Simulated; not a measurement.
**MnTlCl3: parallel and opposed starts**

Aim: find out whether MnTlCl3 carries moments, and which collinear order costs least.

Program: an electronic-structure code. Level of theory: PBEsol with U = 4 eV on Mn d; plane-wave spin-polarised DFT, collinear, PAW, self-consistent single point; PAW set soft_1. Results are calculated unless marked as measured.

This is a report of a sequence of runs, with most program output left out.

## 1. The structure

It takes space group Pm-3m (No. 221, cubic). The conventional cell has a = 5.069 Å, b = 5.069 Å, c = 5.069 Å, α = 90.00°, β = 90.00°, γ = 90.00°. Mn has 6 Cl at 2.53 Å nearest. Tl has 12 Cl at 3.58 Å nearest. Cl has 2 Mn at 2.53 Å nearest. Farther neighbours and most contacts between anions are not listed.

As a file:

```cif
data_structure
_symmetry_space_group_name_H-M 'P 1'
_symmetry_Int_Tables_number 1
_cell_length_a 5.0693
_cell_length_b 5.0693
_cell_length_c 5.0693
_cell_angle_alpha 90.000
_cell_angle_beta 90.000
_cell_angle_gamma 90.000
_cell_volume 130.27
loop_
_atom_site_label
_atom_site_type_symbol
_atom_site_fract_x
_atom_site_fract_y
_atom_site_fract_z
_atom_site_occupancy
Mn1 Mn 0.50000 0.50000 0.50000 1
Tl2 Tl 0.00000 0.00000 0.00000 1
Cl3 Cl 0.00000 0.50000 0.50000 1
Cl4 Cl 0.50000 0.50000 0.00000 1
Cl5 Cl 0.50000 0.00000 0.50000 1
```

## 2. Run 1 (ferro +)

The first start has every moment pointing the same way.

File input.yaml:

```yaml
crystal:
  lattice:
    - [5.069273, 0.0, 0.0]
    - [0.0, 5.069273, 0.0]
    - [0.0, 0.0, 5.069273]
  atoms:
    - { symbol: Mn, position: [0.5, 0.5, 0.5], spin: 4.5 }
    - { symbol: Tl, position: [0.0, 0.0, 0.0] }
    - { symbol: Cl, position: [0.0, 0.5, 0.5] }
    - { symbol: Cl, position: [0.5, 0.5, 0.0] }
    - { symbol: Cl, position: [0.5, 0.0, 0.5] }
magnetization:
  spin_polarized: true
kpoints:
  mp_grid: { grid: [6, 6, 6] }
hamiltonian:
  xc: pbesol
  hubbard: { sites: [{ species: Mn, l: d, u_eff: 4.0 }] }
  pseudopotentials: { kind: paw, paw: { folder: soft_1 }, xc_functional: pbe }
scf:
  occupations: { method: fermi_dirac, width: 0.05 }
checkpoint:
  write: ground.run
  compress: false
  write_wavefunctions: false
  write_every: 100000
```

On the command line:

```bash
$ dft run input.yaml --threads 4 --pin off --max-ram 8192MiB --backend cpu --events-out ev --progress --plain --runs-dir out
```

Wall time 3.5 s (4 threads of Arm Neoverse V1, shared host); peak memory 0.53 GiB.

Site moment by atom:

| atom | site moment (μB) |
| --- | --- |
| Mn1 | 4.49 |
| Tl2 | 0.00 |
| Cl3 | 0.04 |
| Cl4 | 0.04 |
| Cl5 | 0.04 |

The run ends ferromagnetic, with moments up to 4.49 μB.

## 3. Run 2 (antiferro q=(1/2,1/2,1/2) +−)

Wavevectors q are in fractions of the reciprocal vectors of the first cell as typed.

Now an order with opposed moments, at the same cutoff and smearing.

To compare like with like, the orbital state of the lowest run so far is carried over.

This order needs a doubled cell of 10 atoms.

File input.yaml:

```yaml
crystal:
  lattice:
    - [10.138546, 0.0, 0.0]
    - [5.069273, 5.069273, 0.0]
    - [5.069273, 0.0, 5.069273]
  atoms:
    - { symbol: Mn, position: [0.75, 0.5, 0.5], spin: 4.5 }
    - { symbol: Mn, position: [0.25, 0.5, 0.5], spin: -4.5 }
    - { symbol: Tl, position: [0.0, 0.0, 0.0] }
    - { symbol: Tl, position: [0.5, 0.0, 0.0] }
    - { symbol: Cl, position: [0.5, 0.5, 0.5] }
    - { symbol: Cl, position: [0.0, 0.5, 0.5] }
    - { symbol: Cl, position: [0.0, 0.5, 0.0] }
    - { symbol: Cl, position: [0.5, 0.5, 0.0] }
    - { symbol: Cl, position: [0.0, 0.0, 0.5] }
    - { symbol: Cl, position: [0.5, 0.0, 0.5] }
magnetization:
  spin_polarized: true
kpoints:
  mp_grid: { grid: [3, 6, 6] }
hamiltonian:
  xc: pbesol
  hubbard:
    occupation_matrices:
      a0_more:
        matrix:
          - [0.9929, 0.0, 0.0, 0.0, 0.0]
          - [0.0, 0.998, 0.0, 0.0, 0.0]
          - [0.0, 0.0, 0.998, 0.0, 0.0]
          - [0.0, 0.0, 0.0, 0.9929, 0.0]
          - [0.0, 0.0, 0.0, 0.0, 0.998]
      a0_less:
        matrix:
          - [0.0824, 0.0, 0.0, 0.0, 0.0]
          - [0.0, 0.0251, 0.0, 0.0, 0.0]
          - [0.0, 0.0, 0.0251, 0.0, 0.0]
          - [0.0, 0.0, 0.0, 0.0824, 0.0]
          - [0.0, 0.0, 0.0, 0.0, 0.0251]
    sites:
      - { site: 0, l: d, u_eff: 4.0, starting_ns: [{ spin: up, occupation_matrix: a0_more }, { spin: down, occupation_matrix: a0_less }] }
      - { site: 1, l: d, u_eff: 4.0, starting_ns: [{ spin: up, occupation_matrix: a0_less }, { spin: down, occupation_matrix: a0_more }] }
  pseudopotentials: { kind: paw, paw: { folder: soft_1 }, xc_functional: pbe }
scf:
  occupations: { method: fermi_dirac, width: 0.05 }
  lower_state_search: "off"
checkpoint:
  write: ground.run
  compress: false
  write_wavefunctions: false
  write_every: 100000
```

Wall time 4.1 s (4 threads); peak memory 0.91 GiB; 15 s of CPU time.

Site moment by atom:

| atom | site moment (μB) |
| --- | --- |
| Mn1 | 4.45 |
| Mn2 | -4.45 |
| Tl3 | 0.00 |
| Tl4 | 0.00 |
| Cl5 | 0.00 |
| Cl6 | 0.00 |
| Cl7 | 0.00 |
| Cl8 | 0.00 |
| Cl9 | 0.00 |
| Cl10 | 0.00 |

The run ends antiferromagnetic, with moments up to 4.45 μB, 5.38 meV an atom below the first run in free energy.

## 4. Start 3: antiferro q=(0,0,1/2) +−

The density is converged from the given moments; the state reached depends on that start.

To compare like with like, the orbital state of the lowest run so far is carried over.

The cell is doubled to 10 atoms to hold this order.

This run holds the same structure in another cell (a 10.139 → 5.069 Å, b 7.169 → 5.069 Å, c 7.169 → 10.139 Å, α 60.0 → 90.0°, β 45.0 → 90.0°, γ 45.0 → 90.0°).

File input.yaml:

```yaml
crystal:
  lattice:
    - [5.069273, 0.0, 0.0]
    - [0.0, 5.069273, 0.0]
    - [0.0, 0.0, 10.138546]
  atoms:
    - { symbol: Mn, position: [0.5, 0.5, 0.25], spin: 4.5 }
    - { symbol: Mn, position: [0.5, 0.5, 0.75], spin: -4.5 }
    - { symbol: Tl, position: [0.0, 0.0, 0.0] }
    - { symbol: Tl, position: [0.0, 0.0, 0.5] }
    - { symbol: Cl, position: [0.0, 0.5, 0.25] }
    - { symbol: Cl, position: [0.0, 0.5, 0.75] }
    - { symbol: Cl, position: [0.5, 0.5, 0.0] }
    - { symbol: Cl, position: [0.5, 0.5, 0.5] }
    - { symbol: Cl, position: [0.5, 0.0, 0.25] }
    - { symbol: Cl, position: [0.5, 0.0, 0.75] }
magnetization:
  spin_polarized: true
kpoints:
  mp_grid: { grid: [6, 6, 3] }
hamiltonian:
  xc: pbesol
  hubbard:
    occupation_matrices:
      a0_more:
        matrix:
          - [0.9921, 0.0, 0.0, 0.0, 0.0]
          - [0.0, 0.998, 0.0, 0.0, 0.0]
          - [0.0, 0.0, 0.998, 0.0, 0.0]
          - [0.0, 0.0, 0.0, 0.9921, 0.0]
          - [0.0, 0.0, 0.0, 0.0, 0.998]
      a0_less:
        matrix:
          - [0.0926, 0.0, 0.0, 0.0, 0.0]
          - [0.0, 0.0257, 0.0, 0.0, 0.0]
          - [0.0, 0.0, 0.0257, 0.0, 0.0]
          - [0.0, 0.0, 0.0, 0.0926, 0.0]
          - [0.0, 0.0, 0.0, 0.0, 0.0257]
    sites:
      - { site: 0, l: d, u_eff: 4.0, starting_ns: [{ spin: up, occupation_matrix: a0_more }, { spin: down, occupation_matrix: a0_less }] }
      - { site: 1, l: d, u_eff: 4.0, starting_ns: [{ spin: up, occupation_matrix: a0_less }, { spin: down, occupation_matrix: a0_more }] }
  pseudopotentials: { kind: paw, paw: { folder: soft_1 }, xc_functional: pbe }
scf:
  occupations: { method: fermi_dirac, width: 0.05 }
  lower_state_search: "off"
checkpoint:
  write: ground.run
  compress: false
  write_wavefunctions: false
  write_every: 100000
```

Elapsed: 10 s, on 4 threads; peak memory 1.1 GiB; 39 s of CPU time.

Site moment by atom:

```
atom  site moment (μB)
 Mn1              4.48
 Mn2             -4.48
 Tl3              0.00
 Tl4              0.00
 Cl5              0.03
 Cl6             -0.03
 Cl7              0.00
 Cl8              0.00
 Cl9              0.03
Cl10             -0.03
```

The run ends antiferromagnetic, with moments up to 4.48 μB, 2.35 meV an atom below the first run in free energy.

## 5. Run 4 (antiferro q=(0,1/2,1/2) +−)

To compare like with like, the orbital state of the lowest run so far is carried over.

This order needs a doubled cell of 10 atoms.

This run holds the same structure in another cell (b 5.069 → 10.139 Å, c 10.139 → 7.169 Å, α 90.0 → 45.0°).

input.yaml, the sections that differ from step 4:

```yaml
crystal:
  lattice:
    - [5.069273, 0.0, 0.0]
    - [0.0, 10.138546, 0.0]
    - [0.0, 5.069273, 5.069273]
  atoms:
    - { symbol: Mn, position: [0.5, 0.0, 0.5], spin: 4.5 }
    - { symbol: Mn, position: [0.5, 0.5, 0.5], spin: -4.5 }
    - { symbol: Tl, position: [0.0, 0.0, 0.0] }
    - { symbol: Tl, position: [0.0, 0.5, 0.0] }
    - { symbol: Cl, position: [0.0, 0.0, 0.5] }
    - { symbol: Cl, position: [0.0, 0.5, 0.5] }
    - { symbol: Cl, position: [0.5, 0.25, 0.0] }
    - { symbol: Cl, position: [0.5, 0.75, 0.0] }
    - { symbol: Cl, position: [0.5, 0.75, 0.5] }
    - { symbol: Cl, position: [0.5, 0.25, 0.5] }
kpoints:
  mp_grid: { grid: [6, 3, 6] }
# magnetization, hamiltonian, scf, checkpoint: as in step 4
```

Wall time 12 s (4 threads); peak memory 1.2 GiB; 45 s of CPU time.

The run ends antiferromagnetic, with moments up to 4.46 μB, 4.12 meV an atom below the first run in free energy.

## 6. Order 5, typed as ferro +

An open shell under U can end in several orbital states, so this order is run again from the occupation matrices of the lowest run so far.

File input.yaml:

```yaml
crystal:
  lattice:
    - [5.069273, 0.0, 0.0]
    - [0.0, 5.069273, 0.0]
    - [0.0, 0.0, 5.069273]
  atoms:
    - { symbol: Mn, position: [0.5, 0.5, 0.5], spin: 4.5 }
    - { symbol: Tl, position: [0.0, 0.0, 0.0] }
    - { symbol: Cl, position: [0.0, 0.5, 0.5] }
    - { symbol: Cl, position: [0.5, 0.5, 0.0] }
    - { symbol: Cl, position: [0.5, 0.0, 0.5] }
magnetization:
  spin_polarized: true
kpoints:
  mp_grid: { grid: [6, 6, 6] }
hamiltonian:
  xc: pbesol
  hubbard:
    occupation_matrices:
      a0_more:
        matrix:
          - [0.9921, 0.0, 0.0, 0.0, 0.0]
          - [0.0, 0.998, 0.0, 0.0, 0.0]
          - [0.0, 0.0, 0.998, 0.0, 0.0]
          - [0.0, 0.0, 0.0, 0.9921, 0.0]
          - [0.0, 0.0, 0.0, 0.0, 0.998]
      a0_less:
        matrix:
          - [0.0926, 0.0, 0.0, 0.0, 0.0]
          - [0.0, 0.0257, 0.0, 0.0, 0.0]
          - [0.0, 0.0, 0.0257, 0.0, 0.0]
          - [0.0, 0.0, 0.0, 0.0926, 0.0]
          - [0.0, 0.0, 0.0, 0.0, 0.0257]
    sites:
      - { site: 0, l: d, u_eff: 4.0, starting_ns: [{ spin: up, occupation_matrix: a0_more }, { spin: down, occupation_matrix: a0_less }] }
  pseudopotentials: { kind: paw, paw: { folder: soft_1 }, xc_functional: pbe }
scf:
  occupations: { method: fermi_dirac, width: 0.05 }
  lower_state_search: "off"
checkpoint:
  write: ground.run
  compress: false
  write_wavefunctions: false
  write_every: 100000
```

Wall time 3.4 s (4 threads); peak memory 0.52 GiB.

The run ends ferromagnetic, with moments up to 4.49 μB.

It ends on the same state as the earlier run of this order.

## 7. Ranking

Lowest of the starts tried; no proof of the ground state. Ranking, by row:

```
                 typed order        final state  order kept  energy over the lowest (meV an atom)  energy (meV a magnetic atom)  largest moment (μB)  net moment (μB a cell)  atoms
antiferro q=(1/2,1/2,1/2) +-  antiferromagnetic         yes                                     0                             0                4.449                       0     10
  antiferro q=(0,1/2,1/2) +-  antiferromagnetic         yes                                 1.261                         6.307                4.462                       0     10
    antiferro q=(0,0,1/2) +-  antiferromagnetic         yes                                 3.029                         15.15                4.476                       0     10
                     ferro +      ferromagnetic         yes                                 5.378                         26.89                4.492                       5      5
```

## 8. Check by the couplings

Couplings from a run on the lowest state (constrained moments), the nearest shells, then any above a tenth of the largest J:

| pair | distance (Å) | mean J (meV) | range within the shell (meV) |
| --- | --- | --- | --- |
| Mn–Mn | 5.07 | -1.68 | 0 |
| Mn–Mn | 7.17 | -0.103 | 0 |
| Mn–Mn | 8.78 | -0.00549 | 0 |

With E = −Σ J e·e over ordered pairs, summed pair by pair out to 10.14 Å, the orders cost (meV a magnetic atom):

```csv
typed order,self-consistent,from the couplings
"antiferro q=(1/2,1/2,1/2) +-",0.0,0.0
"antiferro q=(0,1/2,1/2) +-",6.3,5.2
"antiferro q=(0,0,1/2) +-",15.1,11.8
ferro +,26.9,20.3
```

## 9. Results

```yaml
lowest_state_found: antiferromagnetic (typed antiferro q=(1/2,1/2,1/2) +−)
largest_site_moment_in_that_state: 4.45 μB
net_moment_a_cell_in_that_state: 0 μB
next_state: antiferromagnetic, 6.31 meV a magnetic atom higher
```

What this shows: Of the runs that finished, the antiferromagnetic state from the start «antiferro q=(1/2,1/2,1/2) +−» lies lowest, with moments up to 4.45 μB, 6.3 meV a magnetic atom below the next, another antiferromagnetic state. The moments on Mn change by no more than 1 % between the orders, so they keep their size. The couplings rank the orders as the self-consistent runs do; the largest miss is 6.60 meV, on an order at 26.9 meV.

To bear in mind: Only 4 distinct end states were reached, which is no proof of the ground state: further patterns and wavevectors are not in the ranking. The cell is a computed entry of a database, at its computed volume; whether it is the phase that this substance takes at low temperature was not checked, so the results belong to this structure alone. The program's own search for lower states was off in the run that this rests on.

[Logs and program files are shortened in this print: banners, set-up blocks, solver, clock and traceback lines can be left out without a mark of their own.]

[Logs are printed without paths, hosts, clocks, repeated set-up lines and the standing remarks that a program may print on its own settings, such as how far it seeks lower states.]

[Hosts, paths, dates, database ids (printed as entryN), source tags and the programs' standing remarks are cut or masked in the printed files.]

[Where a cell is said to come from a database of computed structures, the database is the Materials Project.]
